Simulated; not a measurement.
**Collinear magnetic orders of Gd2O3**

A self-consistent run ends on one state, which hangs on the start. Several orders of Gd2O3 are therefore started and their energies compared.

Main program and level: unnamed code; PBEsol with U = 6 eV on Gd f; plane-wave spin-polarised DFT, collinear, default PAW files, self-consistent single point.

Most raw output is cut from this account.

In doubt: couplings from runs with rigid moments are approximate, which bears on exchange couplings and what follows from them.

## 1. The starting structure

Symmetry: P-3m1, No. 164, trigonal system. The conventional cell has a = 3.729 Å, b = 3.729 Å, c = 5.894 Å, α = 90.00°, β = 90.00°, γ = 120.00°. Nearest to Gd lie 7 O at 2.24 to 2.60 Å. Nearest to O lie 6 Gd at 2.60 Å. O has 4 Gd at 2.24 to 2.34 Å nearest. Farther neighbours and most contacts between anions are not listed.

## 2. Run 1 (ferro ++)

The first start has every moment pointing the same way.

Input file input.yaml:

```yaml
crystal:
  lattice:
    - [3.7285259174, 0.0, 0.0]
    - [-1.8642629587, 3.2289981632, 0.0]
    - [0.0, 0.0, 5.89412876]
  atoms:
    - { symbol: Gd, position: [0.66666667, 0.33333333, 0.75212325], spin: 7.0 }
    - { symbol: Gd, position: [0.33333333, 0.66666667, 0.24787675], spin: 7.0 }
    - { symbol: O, position: [0.0, 0.0, 0.0] }
    - { symbol: O, position: [0.66666667, 0.33333333, 0.35431087] }
    - { symbol: O, position: [0.33333333, 0.66666667, 0.64568913] }
magnetization:
  spin_polarized: true
kpoints:
  mp_grid: { grid: [8, 8, 6] }
hamiltonian:
  xc: pbesol
  hubbard:
    sites: [{ species: Gd, l: f, u_eff: 6.0 }]
    projectors: ortho-atomic
scf:
  occupations: { method: fermi_dirac, width: 0.05 }
  lower_state_search: "off"
checkpoint:
  write: ground.run
  compress: false
  write_wavefunctions: false
  write_every: 100000
```

On the command line:

```sh
> dft run input.yaml --threads 4 --pin off --max-ram 8192MiB --backend cpu --events-out ev --progress --plain --runs-dir out
```

Elapsed: 7.8 s, on 4 threads of Arm Neoverse V2, shared host; peak memory 0.55 GiB.

Site moment by atom:

| atom | site moment (μB) |
| --- | --- |
| Gd1 | 6.83 |
| Gd2 | 6.83 |
| O3 | -0.03 |
| O4 | -0.04 |
| O5 | -0.04 |

The run ends ferromagnetic, with moments up to 6.83 μB.

## 3. Run 2 (antiferro +−)

Now an order with opposed moments, at the same cutoff and smearing.

input.yaml: that of step 2 with these lines changed.

```diff
@@ -7,3 +7,3 @@
     - { symbol: Gd, position: [0.66666667, 0.33333333, 0.75212325], spin: 7.0 }
-    - { symbol: Gd, position: [0.33333333, 0.66666667, 0.24787675], spin: 7.0 }
+    - { symbol: Gd, position: [0.33333333, 0.66666667, 0.24787675], spin: -7.0 }
     - { symbol: O, position: [0.0, 0.0, 0.0] }
@@ -28 +28,6 @@
   write_every: 100000
+output:
+  write_density: true
+  write_potential: true
+  elf: true
+  volumetric_format: npy
```

It took 16 s on 4 threads; peak memory 0.54 GiB; 61 s of CPU time.

Site moment by atom:

```csv
atom,site moment (μB)
Gd1,6.83
Gd2,-6.83
O3,0.00
O4,0.02
O5,-0.02
```

The run ends antiferromagnetic, with moments up to 6.83 μB, 0.606 meV an atom below the first run in free energy.

Spin density in the ac plane at fractional y = 0.333, with atoms of Gd and O within 0.2 Å of it.

Ten even steps from '_' (0 e/Å³) to '@' (13 e/Å³), each cell a mean:
```
____________________________
____________________________
____________________________
________________::==--..____
______________..++@@##--____
______________..**@@%%--____
________________--++==..____
__________________....______
____________________________
____________________________
____________________________
____________________________
____________________________
____________________________
____________________________
____________________________
____________________________
____________________________
____________________________
____________________________
____________________________
____________________________
```
Columns run along a (3.7 Å), rows up along c (5.9 Å). Atoms in or near the plane, at fractional coordinates: Gd at (0.67, 0.75), O at (0.67, 0.35).

Valence density in the ac plane at fractional y = 0.333, with atoms of Gd and O within 0.2 Å of it. It is the smooth field of the valence electrons, not physical close to the nuclei.

Values in e/Å³, 22 rows by 14 columns, each cell a mean:
```
 0  0  0  0  0  0  0  0  0  0  0  0  0  0
 0  0  0  0  0  0  0  0  1  1  1  1  0  0
 0  0  0  0  0  0  0  1  2  3  3  2  1  0
 0  0  0  0  0  0  1  3  6  8  7  4  2  1
 0  0  0  0  0  0  2  5  9 12 11  6  2  1
 0  0  0  0  0  0  2  5 10 12 11  7  3  1
 0  0  0  0  0  0  1  3  7  9  8  4  2  1
 0  0  0  0  0  0  1  1  3  4  4  2  1  0
 0  0  0  0  0  0  0  0  1  1  1  1  0  0
 0  0  0  0  0  0  0  0  0  0  0  0  0  0
 0  0  0  0  0  0  0  0  0  1  1  0  0  0
 0  0  0  0  0  0  0  1  1  2  2  1  0  0
 0  0  0  0  0  0  1  1  3  5  4  2  1  0
 0  0  0  0  0  0  1  2  5  7  6  3  1  0
 0  0  0  0  0  0  1  2  5  6  6  3  1  0
 0  0  0  0  0  0  1  1  3  4  3  2  1  0
 0  0  0  0  0  0  0  0  1  1  1  1  0  0
 0  0  0  0  0  0  0  0  0  0  0  0  0  0
 0  0  0  0  0  0  0  0  0  0  0  0  0  0
 0  0  0  0  0  0  0  0  0  0  0  0  0  0
 0  0  0  0  0  0  0  0  0  0  0  0  0  0
 0  0  0  0  0  0  0  0  0  0  0  0  0  0
```
Columns run along a (3.7 Å), rows up along c (5.9 Å). Atoms in or near the plane, at fractional coordinates: Gd at (0.67, 0.75), O at (0.67, 0.35).

ELF in the ac plane at fractional y = 0.333, with atoms of Gd and O within 0.2 Å of it. It is the smooth field of the valence electrons, not physical close to the nuclei.

Ten even steps from '_' (0.04) to '@' (0.83), each cell a mean:
```
--==++++--..____::::::..____
..------..__..--**####==::__
__......____--##@@@@@@%%++..
__________::**@@@@@@@@@@%%--
____..____::%%@@%%==**@@@@++
__..::::..::##@@##--++@@@@++
..--++==..::**@@@@%%@@@@%%--
..==**++::..--##@@@@@@%%++..
..==**++::__..--++****==..__
..::==--..______..::....____
__......____..--==++++==::__
__________..++%%@@@@@@@@**--
__________::##@@@@%%%%@@%%==
__________--##@@##==**@@@@++
__..::::..::##@@%%++##@@%%==
..::==--::..++%%@@@@@@@@##::
..--==--::..--**@@@@@@%%==..
__::::::..__..--**##**==..__
____....______..::----..____
__........__________________
::------::..______________..
--++++++==::______________..
```
Columns run along a (3.7 Å), rows up along c (5.9 Å). Atoms in or near the plane, at fractional coordinates: Gd at (0.67, 0.75), O at (0.67, 0.35).

## 4. Order 3, typed as antiferro q=(0,0,1/2) +−+−

Wavevectors q are in fractions of the reciprocal vectors of the first cell as typed.

This order needs a doubled cell of 10 atoms.

input.yaml, the sections that differ from step 3:

```yaml
crystal:
  lattice:
    - [3.7285259174, 0.0, 0.0]
    - [-1.8642629587, 3.2289981632, 0.0]
    - [0.0, 0.0, 11.78825752]
  atoms:
    - { symbol: Gd, position: [0.66666667, 0.33333333, 0.376061625], spin: 7.0 }
    - { symbol: Gd, position: [0.66666667, 0.33333333, 0.876061625], spin: -7.0 }
    - { symbol: Gd, position: [0.33333333, 0.66666667, 0.123938375], spin: 7.0 }
    - { symbol: Gd, position: [0.33333333, 0.66666667, 0.623938375], spin: -7.0 }
    - { symbol: O, position: [0.0, 0.0, 0.0] }
    - { symbol: O, position: [0.0, 0.0, 0.5] }
    - { symbol: O, position: [0.66666667, 0.33333333, 0.177155435] }
    - { symbol: O, position: [0.66666667, 0.33333333, 0.677155435] }
    - { symbol: O, position: [0.33333333, 0.66666667, 0.322844565] }
    - { symbol: O, position: [0.33333333, 0.66666667, 0.822844565] }
kpoints:
  mp_grid: { grid: [8, 8, 3] }
# magnetization, hamiltonian, scf, checkpoint: as in step 3
# output: removed
```

Run time: 10 s. Hardware: 4 threads; peak memory 0.89 GiB.

Site moment by atom:

```
atom  site moment (μB)
 Gd1              6.83
 Gd2             -6.83
 Gd3              6.83
 Gd4             -6.83
  O5              0.00
  O6              0.00
  O7             -0.04
  O8              0.04
  O9             -0.04
 O10              0.04
```

The run ends antiferromagnetic, with moments up to 6.83 μB, 0.176 meV an atom below the first run in free energy.

## 5. Order 4, typed as antiferro q=(0,1/2,1/2) +−−+

The density is converged from the given moments; the state reached depends on that start.

This order needs a doubled cell of 10 atoms.

This run holds the same structure in another cell (b 3.729 → 7.457 Å, c 11.788 → 6.974 Å, α 90.0 → 57.7°, β 90.0 → 105.5°).

input.yaml, the sections that differ from step 4:

```yaml
crystal:
  lattice:
    - [3.7285259174, 0.0, 0.0]
    - [-3.7285259174, 6.4579963264, 0.0]
    - [-1.8642629587, 3.2289981632, 5.89412876]
  atoms:
    - { symbol: Gd, position: [0.66666667, 0.79060504, 0.75212325], spin: 7.0 }
    - { symbol: Gd, position: [0.66666667, 0.29060504, 0.75212325], spin: -7.0 }
    - { symbol: Gd, position: [0.33333333, 0.20939496, 0.24787675], spin: -7.0 }
    - { symbol: Gd, position: [0.33333333, 0.70939496, 0.24787675], spin: 7.0 }
    - { symbol: O, position: [0.0, 0.0, 0.0] }
    - { symbol: O, position: [0.0, 0.5, 0.0] }
    - { symbol: O, position: [0.66666667, 0.98951123, 0.35431087] }
    - { symbol: O, position: [0.66666667, 0.48951123, 0.35431087] }
    - { symbol: O, position: [0.33333333, 0.01048877, 0.64568913] }
    - { symbol: O, position: [0.33333333, 0.51048877, 0.64568913] }
kpoints:
  mp_grid: { grid: [10, 5, 10] }
# magnetization, hamiltonian, scf, checkpoint: as in step 4
```

Run time: 58 s. Hardware: 4 threads; peak memory 2.5 GiB; 3.8 min of CPU time.

The run ends antiferromagnetic, with moments up to 6.83 μB, 0.867 meV an atom below the first run in free energy.

## 6. Run 5 (antiferro q=(0,1/2,0) +−−+)

This order needs a doubled cell of 10 atoms.

This run holds the same structure in another cell (c 6.974 → 5.894 Å, α 57.7 → 90.0°, β 105.5 → 90.0°).

input.yaml, the sections that differ from step 5:

```yaml
crystal:
  lattice:
    - [3.7285259174, 0.0, 0.0]
    - [-3.7285259174, 6.4579963264, 0.0]
    - [0.0, 0.0, 5.89412876]
  atoms:
    - { symbol: Gd, position: [0.66666667, 0.166666665, 0.75212325], spin: 7.0 }
    - { symbol: Gd, position: [0.66666667, 0.666666665, 0.75212325], spin: -7.0 }
    - { symbol: Gd, position: [0.33333333, 0.333333335, 0.24787675], spin: -7.0 }
    - { symbol: Gd, position: [0.33333333, 0.833333335, 0.24787675], spin: 7.0 }
    - { symbol: O, position: [0.0, 0.0, 0.0] }
    - { symbol: O, position: [0.0, 0.5, 0.0] }
    - { symbol: O, position: [0.66666667, 0.166666665, 0.35431087] }
    - { symbol: O, position: [0.66666667, 0.666666665, 0.35431087] }
    - { symbol: O, position: [0.33333333, 0.333333335, 0.64568913] }
    - { symbol: O, position: [0.33333333, 0.833333335, 0.64568913] }
kpoints:
  mp_grid: { grid: [8, 4, 6] }
# magnetization, hamiltonian, scf, checkpoint: as in step 5
```

Elapsed: 29 s, on 4 threads; peak memory 1.5 GiB.

The run ends antiferromagnetic, with moments up to 6.83 μB, 0.643 meV an atom below the first run in free energy.

## 7. Energies of the orders

Lowest of the starts tried; no proof of the ground state. Ranking, by row:

```
                 typed order        final state  order kept  energy over the lowest (meV an atom)  energy (meV a magnetic atom)  largest moment (μB)  net moment (μB a cell)  atoms
antiferro q=(0,1/2,1/2) +--+  antiferromagnetic         yes                                     0                             0                6.831                       0     10
  antiferro q=(0,1/2,0) +--+  antiferromagnetic         yes                                 0.224                         0.559                 6.83                       0     10
                antiferro +-  antiferromagnetic         yes                                  0.26                          0.65                 6.83                       0      5
  antiferro q=(0,0,1/2) +-+-  antiferromagnetic         yes                                 0.691                         1.727                6.829                       0     10
                    ferro ++      ferromagnetic         yes                                 0.867                         2.166                 6.83                      14      5
```

## 8. Do the couplings give these energies?

Couplings from a run on the lowest state (rigid moments), the nearest shells, then any above a tenth of the largest J:

```csv
pair,distance (Å),mean J (meV),range within the shell (meV)
Gd–Gd,3.63,-0.00981,0.031
Gd–Gd,3.67,-0.170,0
Gd–Gd,3.73,-0.146,0
Gd–Gd,5.20,-0.115,0
Gd–Gd,5.23,-3.5e-4,0
Gd–Gd,5.89,0.00972,0
Gd–Gd,6.40,8.0e-4,0
Gd–Gd,6.42,-1.7e-5,0
```

With E = −Σ J e·e over ordered pairs, summed pair by pair out to 9.12 Å, the orders cost (meV a magnetic atom):

```
                 typed order  self-consistent  from the couplings
antiferro q=(0,1/2,1/2) +--+              0.0                 0.0
  antiferro q=(0,1/2,0) +--+              0.6                 0.7
                antiferro +-              0.7                 0.8
  antiferro q=(0,0,1/2) +-+-              1.7                 1.9
                    ferro ++              2.2                 2.5
```

## 9. Outcome

| Property | Result |
| --- | --- |
| lowest state found | antiferromagnetic (typed antiferro q=(0,1/2,1/2) +−−+) |
| largest site moment in that state | 6.83 μB |
| net moment a cell in that state | 0 μB |
| next state | antiferromagnetic, 0.559 meV a magnetic atom higher |

Of the runs that finished, the antiferromagnetic state from the start «antiferro q=(0,1/2,1/2) +−−+» lies lowest, with moments up to 6.83 μB, 0.56 meV a magnetic atom below the next, another antiferromagnetic state. The two lowest states lie so close that the mesh, the functional or spin–orbit coupling could swap them. The moments on Gd change by no more than 1 % between the orders, so they keep their size. The couplings rank the orders as the self-consistent runs do; the largest miss is 0.379 meV, on an order at 2.17 meV.

To bear in mind: The k meshes of the cells are not all equivalent, which blurs small differences. Only 5 distinct end states were reached, which is no proof of the ground state: further patterns and wavevectors are not in the ranking. The cell is a computed entry of a database, at its computed volume; whether it is the phase that this substance takes at low temperature was not checked, so the results belong to this structure alone. The program's own search for lower states was off in the run that this rests on. The 4f shell is half filled, so it carries no orbital moment to first order.

[Logs and program files are shortened in this print: banners, set-up blocks, solver, clock and traceback lines can be left out without a mark of their own.]

[Logs are printed without paths, hosts, clocks, repeated set-up lines and the standing remarks that a program may print on its own settings, such as how far it seeks lower states.]

[Hosts, paths, dates, database ids (printed as entryN), source tags and the programs' standing remarks are cut or masked in the printed files.]

[Where a cell is said to come from a database of computed structures, the database is the Materials Project.]
